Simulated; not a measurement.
**Charge state 0 of V_Cl in SrClF (P4/nmm)**

Aim: the structure, spin and electronic states of V_Cl in SrClF (P4/nmm) with charge 0. The model is a cell of 24 host atoms with 1 Cl taken out.

Method: plane-wave PAW DFT, LDA; relaxation and single points of a defect supercell.

## (1) The starting structure

The cell holds 23 atoms: 8 Sr, 7 Cl and 8 F. Cell: a = 8.860 Å, b = 8.860 Å, c = 8.860 Å, α = 126.1°, β = 126.1°, γ = 79.8°. It derives from SrClF (space group P4/nmm). Nearest the centre at fractional (0.322, 0.572, 0.250): Sr5 at 3.00 Å, Sr1 at 3.03 Å, Sr3 at 3.03 Å, Sr2 at 3.03 Å, Sr4 at 3.03 Å, F22 at 3.15 Å, F17 at 3.15 Å, F23 at 3.15 Å.

The host's dielectric constants go in as inputs: (3.08, 3.08, 3.02) for the electrons alone, (7.75, 7.75, 7.61) with the ions, computed on the host (DFPT, PBEsol, on the LDA cell), and a cell off the functional's own equilibrium shifts the ionic part.

The cell's shortest repeat is 8.0 Å.

The run is spin-polarised, with the moment locked to 1 μB.

## (2) Relaxing the atoms, LDA

Each atom starts 0.08 Å or so off its site in a random direction: a symmetric start keeps its symmetry, and would miss off-centre moves and Jahn–Teller distortions. Forces are taken at the zone centre alone. The electron count is odd, so at least one spin is unpaired; this run locks the moment at 1 μB.

Contents of q0_M1.relax_smeared/input.yaml:

```yaml
crystal:
  lattice:
    - [-4.01812889, 4.01812889, 6.79821378]
    - [4.01812889, -4.01812889, 6.79821378]
    - [4.01812889, 4.01812889, -6.79821378]
  atoms:
    - { symbol: Sr, position: [0.14902938, 0.39902938, 0.75] }
    - { symbol: Sr, position: [0.14902938, 0.89902938, 0.25] }
    - { symbol: Sr, position: [0.64902938, 0.39902938, 0.25] }
    - { symbol: Sr, position: [0.64902938, 0.89902938, 0.75] }
    - { symbol: Sr, position: [0.10097062, 0.35097062, 0.25] }
    - { symbol: Sr, position: [0.10097062, 0.85097062, 0.75] }
    - { symbol: Sr, position: [0.60097062, 0.35097062, 0.75] }
    - { symbol: Sr, position: [0.60097062, 0.85097062, 0.25] }
    - { symbol: Cl, position: [0.32194763, 0.07194763, 0.75] }
    - { symbol: Cl, position: [0.32194763, 0.57194763, 0.25] }
    - { symbol: Cl, position: [0.82194763, 0.07194763, 0.25] }
    - { symbol: Cl, position: [0.82194763, 0.57194763, 0.75] }
    - { symbol: Cl, position: [0.42805237, 0.17805237, 0.25] }
    - { symbol: Cl, position: [0.42805237, 0.67805237, 0.75] }
    - { symbol: Cl, position: [0.92805237, 0.17805237, 0.75] }
    - { symbol: Cl, position: [0.92805237, 0.67805237, 0.25] }
    - { symbol: F, position: [0.25, 0.25, 0.5] }
    - { symbol: F, position: [0.25, 0.75, 0.0] }
    - { symbol: F, position: [0.75, 0.25, 0.0] }
    - { symbol: F, position: [0.75, 0.75, 0.5] }
    - { symbol: F, position: [0.0, 0.0, 0.0] }
    - { symbol: F, position: [0.0, 0.5, 0.5] }
    - { symbol: F, position: [0.5, 0.0, 0.5] }
    - { symbol: F, position: [0.5, 0.5, 0.0] }
  supercell: [1, 1, 1]
  defects: [{ vacancy: 9 }]
basis:
  ecutwfc: 420
  xc_grid: 2
hamiltonian:
  xc: lda
kpoints:
  mp_grid: { grid: [1, 1, 1] }
magnetization:
  spin_polarized: true
  initial_magnetization: 1
  spin_locking: { lock_magnetization: hard }
scf:
  occupations: { method: fermi_dirac, width: 0.01 }
  max_iter: 100
output:
  forces: true
  charged_corrections: { epsilon: [3.08, 3.08, 3.02], static_epsilon: [7.75, 7.75, 7.61] }
relax:
  f_tol: 0.01
  max_steps: 80
  random_displacement: { amplitude: 0.08, seed: 7 }
checkpoint:
  write: "../q0_M1.relax_smeared.run"
  compress: false
  write_wavefunctions: true
  write_every: 100000
```

Command:

```sh
> dft run input.yaml --threads 4 --pin off --max-ram 7536MiB --backend cpu --events-out ev --progress --plain --runs-dir out
```

Numbers of over 12 decimals in the logs are rounded to 6 here.

The log of the run:

```text
[... repeated set-up lines and file paths are left out, and long positions are rounded to six places ...]
Engine: dft, x86_64-unknown-linux-gnu
Pseudopotentials: kind: paw
Pseudopotential: Sr, paw, valence charge 10, recommended cutoff 420 eV (normal), Sr.paw
Pseudopotential: Cl, paw, valence charge 7, recommended cutoff 420 eV (normal), Cl.paw
Pseudopotential: F, paw, valence charge 7, recommended cutoff 420 eV (normal), F.paw
Functional definition: SPW92
  exchange = slater_x
  correlation = pw_c
Crystal: 23 atoms, lattice volume = 439.038 Å³
Basis set: ecut = 420 eV, 8603 PW (Γ), exchange–correlation on 120×120×120 points (8 copies of the dense FFT grid, shifted against one another)
Bands: 116, of which v1, the nominal top of the filled ones, is band 93 counted from 1 (92 counted from 0)
Symmetry: 1 space group operations
k-points: 1
Non-local potential: Sr, projectors of the file, l = 0: 3, l = 1: 2, l = 2: 2
Non-local potential: Cl, projectors of the file, l = 0: 2, l = 1: 2, l = 2: 2
Non-local potential: F, projectors of the file, l = 0: 2, l = 1: 2, l = 2: 1
PAW form: soft (Blöchl's): semilocal exchange-correlation on the pseudo side does not see the compensation charge
PAW frozen core: Sr, regenerated for the run's functional, and the local potential with it (the file was generated under x = pbe(κ = 0.804, μ = 0.219515), c = pbe(β = 0.066725))
PAW frozen core: Cl, regenerated for the run's functional, and the local potential with it (the file was generated under x = pbe(κ = 0.804, μ = 0.219515), c = pbe(β = 0.066725))
PAW frozen core: F, regenerated for the run's functional, and the local potential with it (the file was generated under x = pbe(κ = 0.804, μ = 0.219515), c = pbe(β = 0.066725))
PAW one-centre angular grid: Sr, 110 points (default); XC on 64 Gauss nodes
PAW one-centre angular grid: Cl, 110 points (default); XC on 64 Gauss nodes
PAW one-centre angular grid: F, 110 points (default); XC on 64 Gauss nodes
Initial density: superposition of atomic densities (chi_scale 0.1, normalization cell, long waves kept (reshape's long-wave potential 0.19 eV rms))
Starting moments: Σ|m| = 1 μB on 23 of 23 sites
Initial wavefunctions: pseudopotential atomic-orbital guess
Functional: x = slater, c = lda
SCF iter   1: F=—  HF=-41296.907144 eV  |F-HF|=—  |Δ(HF+E_count)|=         —  Δρ=8.60e-2 (↑8.60e-2 ↓8.38e-2)  dr2=1.29e2  dr2_m=3.83e-2  M=1.000 μB ∫|m|=1.027 μB  β_m=0.30  ethr=3.10e-3  ⟨swp⟩=10.0  Hψ=1378  notcnv=0  defer=22
preconditioner: auto → Resta (q_TF=auto, 2.362 Å⁻¹)  ε∞=3.7  [insulator: Δε(μ)=0.946 eV  Ē_g=14.030 eV  σ=0.010 eV  W_gap=1.00  n_scr=88 (ndim 8)  ℏωp=23.0 eV  f_vac=0.001  D(μ)=0.00/eV (n_scr^D=0)  ε∞_Penn≈3.7]
spin=Collinear: Resta preconditioning applied to the charge; magnetization (m = ρ↑ − ρ↓) channel mixes plain (no charge-response kernel on spin).
SCF iter   2: F=—  HF=-41270.522964 eV  |F-HF|=—  |Δ(HF+E_count)|=    2.64e1  Δρ=1.83e-2 (↑1.83e-2 ↓1.81e-2)  dr2=1.20e1  dr2_m=2.47e-2  M=1.000 μB ∫|m|=1.019 μB  β_m=0.34  ethr=3.10e-3  ⟨swp⟩=4.0  Hψ=546  notcnv=0  defer=38
SCF iter   3: F=—  HF=-41267.576851 eV  |F-HF|=—  |Δ(HF+E_count)|=    2.95e0  Δρ=1.14e-2 (↑1.06e-2 ↓1.14e-2)  dr2=4.06e0  dr2_m=1.09e-2  M=1.000 μB ∫|m|=1.029 μB  β_m=0.59  ethr=3.10e-3  ⟨swp⟩=3.5  Hψ=424  notcnv=0  defer=38
SCF iter   4: F=—  HF=-41265.971239 eV  |F-HF|=—  |Δ(HF+E_count)|=    1.61e0  Δρ=3.59e-3 (↑3.35e-3 ↓3.59e-3)  dr2=1.37e-1  dr2_m=2.86e-4  M=1.000 μB ∫|m|=1.035 μB  β_m=0.74  ethr=2.19e-3  ⟨swp⟩=4.0  Hψ=403  notcnv=0  defer=38
SCF iter   5: F=—  HF=-41265.968412 eV  |F-HF|=—  |Δ(HF+E_count)|=   2.83e-3  Δρ=2.16e-3 (↑2.15e-3 ↓2.16e-3)  dr2=4.88e-2  dr2_m=6.62e-5  M=1.000 μB ∫|m|=1.030 μB  β_m=0.65  ethr=7.38e-5  ⟨swp⟩=3.0  Hψ=451  notcnv=0  defer=38
SCF iter   6: F=—  HF=-41265.957856 eV  |F-HF|=—  |Δ(HF+E_count)|=   1.06e-2  Δρ=3.72e-4 (↑3.49e-4 ↓3.72e-4)  dr2=1.93e-3  dr2_m=1.95e-5  M=1.000 μB ∫|m|=1.030 μB  β_m=0.67  ethr=2.64e-5  ⟨swp⟩=3.0  Hψ=376  notcnv=0  defer=38
SCF iter   7: F=—  HF=-41265.959922 eV  |F-HF|=—  |Δ(HF+E_count)|=   2.07e-3  Δρ=1.11e-4 (↑1.11e-4 ↓1.07e-4)  dr2=1.82e-4  dr2_m=2.03e-6  M=1.000 μB ∫|m|=1.030 μB  β_m=0.84  ethr=1.05e-6  ⟨swp⟩=3.0  Hψ=362  notcnv=0  defer=38
SCF iter   8: F=—  HF=-41265.960168 eV  |F-HF|=—  |Δ(HF+E_count)|=   2.46e-4  Δρ=4.89e-5 (↑4.66e-5 ↓4.89e-5)  dr2=2.88e-5  dr2_m=5.87e-8  M=1.000 μB ∫|m|=1.030 μB  β_m=0.76  ethr=9.86e-8  ⟨swp⟩=2.5  Hψ=388  notcnv=0  defer=38
SCF iter   9: F=—  HF=-41265.960165 eV  |F-HF|=—  |Δ(HF+E_count)|=   3.14e-6  Δρ=2.13e-5 (↑2.11e-5 ↓2.13e-5)  dr2=5.88e-6  dr2_m=1.45e-8  M=1.000 μB ∫|m|=1.030 μB  β_m=0.71  ethr=1.56e-8  ⟨swp⟩=2.0  Hψ=363  notcnv=0  defer=38
SCF iter  10: F=-41265.960165 eV  HF=-41265.960165 eV  |F-HF|=3.01e-8  |Δ(HF+E_count)|=   6.60e-7  Δρ=3.83e-6 (↑3.61e-6 ↓3.83e-6)  dr2=3.77e-7  dr2_m=2.28e-9  M=1.000 μB ∫|m|=1.030 μB  ethr=1.35e-9  ⟨swp⟩=4.5  Hψ=688  notcnv=0
SCF 1 converged in 10 iterations: F = -41265.960165 eV  dr2 = 3.77e-7
  greatest PAW one-centre occupation: 0.987 electrons in one spin orbital (limit 2), on the Sr atom at site 3 (counted from 0), in its partial waves of l = 0
relax step   1: F+E_penalty+E_count = -41265.96016460 eV  Δ(F+E_penalty+E_count) = +0.000e0 eV  max|allowed force component| = 6.199e-1 eV/Å  Δτ_max = 0.0000 Å  (10 SCF iters, dr2 threshold 2.50e-6 eV, accepted)
[... the SCF cycles and remarks between the steps are left out from here to the last step ...]
relax step   2: F+E_penalty+E_count = -41266.10713378 eV  Δ(F+E_penalty+E_count) = -1.470e-1 eV  max|allowed force component| = 7.315e-1 eV/Å  Δτ_max = 0.1945 Å  (7 SCF iters, dr2 threshold 2.40e-5 eV, accepted)
relax step   3: F+E_penalty+E_count = -41266.33782392 eV  Δ(F+E_penalty+E_count) = -2.307e-1 eV  max|allowed force component| = 2.049e-2 eV/Å  Δτ_max = 0.0957 Å  (6 SCF iters, dr2 threshold 3.34e-5 eV, accepted)
relax step   4: F+E_penalty+E_count = -41266.33782601 eV  Δ(F+E_penalty+E_count) = -2.092e-6 eV  max|allowed force component| = 2.055e-2 eV/Å  Δτ_max = 0.0000 Å  (4 SCF iters, accepted)
SCF iter   1: F=—  HF=-41266.337482 eV  |F-HF|=—  |Δ(HF+E_count)|=         —  Δρ=2.27e-4 (↑2.27e-4 ↓2.08e-4)  dr2=6.29e-4  dr2_m=1.43e-6  M=1.000 μB ∫|m|=1.032 μB  β_m=0.30  ethr=5.44e-6  ⟨swp⟩=7.0  Hψ=587  notcnv=0  defer=31
SCF iter   2: F=—  HF=-41266.337328 eV  |F-HF|=—  |Δ(HF+E_count)|=   1.54e-4  Δρ=1.51e-4 (↑1.51e-4 ↓1.38e-4)  dr2=2.86e-4  dr2_m=7.25e-7  M=1.000 μB ∫|m|=1.032 μB  β_m=0.60  ethr=3.40e-7  ⟨swp⟩=1.5  Hψ=269  notcnv=0  defer=31
SCF iter   3: F=—  HF=-41266.337228 eV  |F-HF|=—  |Δ(HF+E_count)|=   1.00e-4  Δρ=2.06e-5 (↑2.06e-5 ↓2.05e-5)  dr2=3.61e-6  dr2_m=1.28e-8  M=1.000 μB ∫|m|=1.032 μB  β_m=0.70  ethr=1.55e-7  ⟨swp⟩=2.0  Hψ=353  notcnv=0  defer=31
SCF iter   4: F=—  HF=-41266.338198 eV  |F-HF|=—  |Δ(HF+E_count)|=   9.70e-4  Δρ=7.69e-6 (↑7.61e-6 ↓7.69e-6)  dr2=7.60e-7  dr2_m=9.90e-10  M=1.000 μB ∫|m|=1.032 μB  β_m=0.70  ethr=1.95e-9  ⟨swp⟩=2.0  Hψ=376  notcnv=0  defer=31
SCF iter   5: F=—  HF=-41266.338197 eV  |F-HF|=—  |Δ(HF+E_count)|=   1.11e-7  Δρ=3.16e-6 (↑3.16e-6 ↓3.16e-6)  dr2=1.35e-7  dr2_m=8.59e-11  M=1.000 μB ∫|m|=1.032 μB  β_m=0.64  ethr=4.11e-10  ⟨swp⟩=2.0  Hψ=368  notcnv=0  defer=31
SCF iter   6: F=-41266.338197 eV  HF=-41266.338197 eV  |F-HF|=1.96e-9  |Δ(HF+E_count)|=   2.98e-8  Δρ=1.01e-6 (↑1.00e-6 ↓1.01e-6)  dr2=1.48e-8  dr2_m=4.51e-11  M=1.000 μB ∫|m|=1.032 μB  ethr=5.41e-11  ⟨swp⟩=4.0  Hψ=682  notcnv=0
SCF 5 converged in 6 iterations: F = -41266.338197 eV  dr2 = 1.48e-8
relax step   5: F+E_penalty+E_count = -41266.33819740 eV  Δ(F+E_penalty+E_count) = -3.714e-4 eV  max|allowed force component| = 2.390e-3 eV/Å  Δτ_max = 0.0052 Å  (6 SCF iters, accepted)
NSCF: frozen V_eff on 1 k-points
the band table was solved once a step of the walk had ended and its energy, with any forces and stress, was formed, with the checks that follow a solve (1259 applications of the Hamiltonian). They found nothing against the state; [...]
SCF converged after 6 iterations
Stability checked in part: among states of this total moment the steps that led to this state did not find it unstable. No probe was made; neither looks for a lower state of another moment (fixed_total_moment; see scf.lower_state_search)
Magnetization: 1.0000 μB (93.0000 up, 92.0000 down)
Absolute magnetization: 1.0315 μB (∫|ρ↑−ρ↓|, with the PAW one-centre terms)
Spin contamination: 0.0006 ħ² per cell (⟨S²⟩ above its minimum at these occupations)
Per-site moments (μB) at R_I (Å): [(0.012416, 1.002438), (0.012412, 1.002387), (0.012405, 1.002374), [... 20 left out ...]
Free energy (F): -41266.338197 eV
Harris-Foulkes:  -41266.338197 eV  (|F-HF|=1.96e-9)
Internal energy: -41266.338197 eV  (E = F + TS)
E sigma→0 (E₀):  -41266.338197 eV
Fermi energy:    9.362483 (↑ 9.664093, ↓ 7.173773) eV
--- Per-component energies (eV) ---
  E_band       = -954.089370
  E_kinetic    = 4757.892019
  E_local      = -12460.299290  (includes V_loc(G=0)·N_el)
  E_nonlocal   = 2467.973553
  E_hartree    = 4062.815187
  E_xc         = -2753.482581
  E_vxc        = -2972.665872  (∫ρ·V_xc dr)
  E_paw        = -26655.061238  (= ΣΔE_a)
  E_vpaw       = -872.635205  (= ΣTr[D̂ρ^β])
  E_aug_tail   = 0.016967  (compensation charges beyond the density's cutoff)
  E_ewald      = -10690.785354
  E_core_change = 4.592539  (= ΣΔE_core)
  E_smearing   = -0.000000  (= −TS)
  E_closure    = -0.000000  (closes the sum)
  Σ components = -41266.338197   (vs F -41266.338197, Δ=0.00e0)
--- Forces (eV/Å), atoms counted from 1 ---
  atom   1  Sr     0.00044561     0.00061166    -0.00028373
  atom   2  Sr    -0.00125514    -0.00005058    -0.00024047
  atom   3  Sr     0.00013136    -0.00020254    -0.00107267
  atom   4  Sr    -0.00003201     0.00013255    -0.00096051
  atom   5  Sr    -0.00045920    -0.00078085     0.00218982
  atom   6  Sr    -0.00050590    -0.00002488     0.00008628
  atom   7  Sr     0.00028166     0.00031076    -0.00022698
  atom   8  Sr    -0.00022666    -0.00037565    -0.00027209
  atom   9  Cl     0.00017551    -0.00138951     0.00105309
  atom  10  Cl    -0.00027584    -0.00032839    -0.00238942
  atom  11  Cl     0.00005259    -0.00079957    -0.00079923
  atom  12  Cl    -0.00007253    -0.00066292    -0.00023519
  atom  13  Cl     0.00051958     0.00164252     0.00016818
  atom  14  Cl     0.00212748     0.00064496     0.00105285
  atom  15  Cl    -0.00074169    -0.00020734     0.00089687
  atom  16  F     -0.00014959     0.00080948     0.00034452
  atom  17  F      0.00034600     0.00081591    -0.00017015
  atom  18  F     -0.00008433    -0.00008140    -0.00024512
  atom  19  F     -0.00048217     0.00005329    -0.00001192
  atom  20  F     -0.00075370     0.00031542     0.00061122
  atom  21  F      0.00144587    -0.00044112     0.00041653
  atom  22  F     -0.00028096     0.00000028    -0.00007198
  atom  23  F     -0.00014390    -0.00003421     0.00017215
  max |Σ_I F_I| component: 6.20e-5 eV/Å
--- Band table (eV) ---
  k-point 0 ↑: bands = ["-26.8516", "-26.8090", "-26.8013", "-26.7831", [... 108 left out ...] "13.2691", "13.3313", "13.3318", "13.6426"]
  k-point 0 ↓: bands = ["-26.8426", "-26.8066", "-26.7899", "-26.7747", [... 108 left out ...] "13.3110", "13.3890", "13.3894", "13.6893"]
--- Relaxed structure (5 steps of the walk, 5 accepted, 0 SCFs on fresh bases) ---
  F+E_penalty+E_count = -41266.33819740 eV   max|allowed force component| = 2.390e-3 eV/Å
  atoms:
    - { symbol: Sr, position: [0.145418, 0.397347, 0.746766] }
    - { symbol: Sr, position: [0.145431, 0.899873, 0.249301] }
    - { symbol: Sr, position: [0.647938, 0.397387, 0.249252] }
    - { symbol: Sr, position: [0.647919, 0.899877, 0.751736] }
    - { symbol: Sr, position: [0.099638, 0.351566, 0.249257] }
    - { symbol: Sr, position: [0.099058, 0.850994, 0.749273] }
    - { symbol: Sr, position: [0.599063, 0.351022, 0.749233] }
    - { symbol: Sr, position: [0.598267, 0.850222, 0.249238] }
    - { symbol: Cl, position: [0.319405, 0.071273, 0.749348] }
    - { symbol: Cl, position: [0.818017, 0.069965, 0.249226] }
    - { symbol: Cl, position: [0.819437, 0.571318, 0.749337] }
    - { symbol: Cl, position: [0.424549, 0.181474, 0.249317] }
    - { symbol: Cl, position: [0.424432, 0.676394, 0.744122] }
    - { symbol: Cl, position: [0.929415, 0.181269, 0.754073] }
    - { symbol: Cl, position: [0.929472, 0.676469, 0.249317] }
    - { symbol: F, position: [0.249087, 0.250281, 0.500015] }
    - { symbol: F, position: [0.248626, 0.748057, 0.001758] }
    - { symbol: F, position: [0.747601, 0.250315, -0.001520] }
    - { symbol: F, position: [0.743573, 0.748056, 0.496731] }
    - { symbol: F, position: [-0.001654, -0.000449, -0.001464] }
    - { symbol: F, position: [-0.001645, 0.500989, 0.499989] }
    - { symbol: F, position: [0.496098, -0.004449, 0.496725] }
    - { symbol: F, position: [0.496103, 0.500584, 0.001758] }
```

Elapsed: 6.4 s, on 4 threads of Intel Xeon Platinum 8488C (Sapphire Rapids), shared host; peak memory 0.69 GiB; 23 s of CPU time.

Relaxation path:

| step | energy less that of the first step (eV) | largest force component (eV/Å) |
| --- | --- | --- |
| 1 | 0.0000 | 0.6199 |
| 2 | -0.1470 | 0.7315 |
| 3 | -0.3777 | 0.0205 |
| 4 | -0.3777 | 0.0206 |
| 5 | -0.3780 | 0.0024 |

The atoms that moved most (Å, from the sites as typed, ahead of the random displacement, the mean shift of all atoms taken out):

| atom | dx | dy | dz | length |
| --- | --- | --- | --- | --- |
| Cl13 | -0.021 | -0.021 | 0.017 | 0.034 |
| Cl12 | 0.020 | -0.020 | 0.017 | 0.033 |
| Cl15 | -0.020 | 0.020 | 0.016 | 0.033 |
| Cl14 | 0.019 | 0.020 | 0.016 | 0.032 |
| F19 | 0.000 | -0.020 | -0.022 | 0.030 |
| F23 | 0.020 | 0.000 | -0.022 | 0.030 |
| F22 | -0.020 | 0.000 | -0.022 | 0.030 |
| F17 | 0.000 | 0.020 | -0.022 | 0.029 |

Final coordinates:

```xyz
23
Lattice="-4.0181 4.0181 6.7982 4.0181 -4.0181 6.7982 4.0181 4.0181 -6.7982" Properties=species:S:1:pos:R:3 pbc="T T T"
Sr    4.0129    1.9883   -1.3868
Sr    4.0332   -2.0297    5.4114
Sr   -0.0052    2.0083    5.4119
Sr    4.0330    2.0082    5.4118
Sr    2.0138   -0.0107    1.3729
Sr    6.0321   -0.0107    1.3649
Sr    2.0139    4.0072    1.3654
Sr    2.0139   -0.0109    8.1528
Cl    2.0140    4.0080   -2.4383
Cl   -2.0043    4.0072    4.3424
Cl    2.0140    4.0079    4.3605
Cl    0.0251    1.9785    2.4250
Cl    4.0024    1.9776    2.4249
Cl    0.0238    6.0361    2.4243
Cl   -0.0148    2.0184    9.2226
F     2.0139    2.0043   -0.0044
F     2.0138   -1.9997    6.7637
F    -2.0043    1.9921    6.7944
F     2.0139    1.9779    6.7635
F    -0.0010   -0.0107   -0.0043
F     4.0287   -0.0106   -0.0044
F    -0.0154    4.0072   -0.0345
F     0.0251   -0.0109    6.7637
```

The largest force component ends at 0.0024 eV/Å, within the tolerance of 0.01 eV/Å. The energy fell by 0.38 eV, counted from the randomly displaced start.

The atoms nearest to the centre after the run:

| atom | distance (Å) |
| --- | --- |
| Sr5 | 3.004 |
| Sr3 | 3.027 |
| Sr4 | 3.033 |
| Sr1 | 3.041 |
| Sr2 | 3.047 |
| F19 | 3.099 |
| F23 | 3.103 |
| F22 | 3.110 |
| F17 | 3.113 |

(Part 1 of 2 ends here.)

[Logs are printed without paths, hosts, clocks, repeated set-up lines and the standing remarks that a program may print on its own settings, such as how far it seeks lower states.]

[Hosts, paths, dates, database ids (printed as entryN), source tags and the programs' standing remarks are cut or masked in the printed files.]

[A defect's name tells the site on which it was built; relaxed atoms can leave that site.]

[For some hosts the program warned that the k-mesh of the response run may be too coarse for force constants and the static dielectric constant; such warnings are not shown here.]
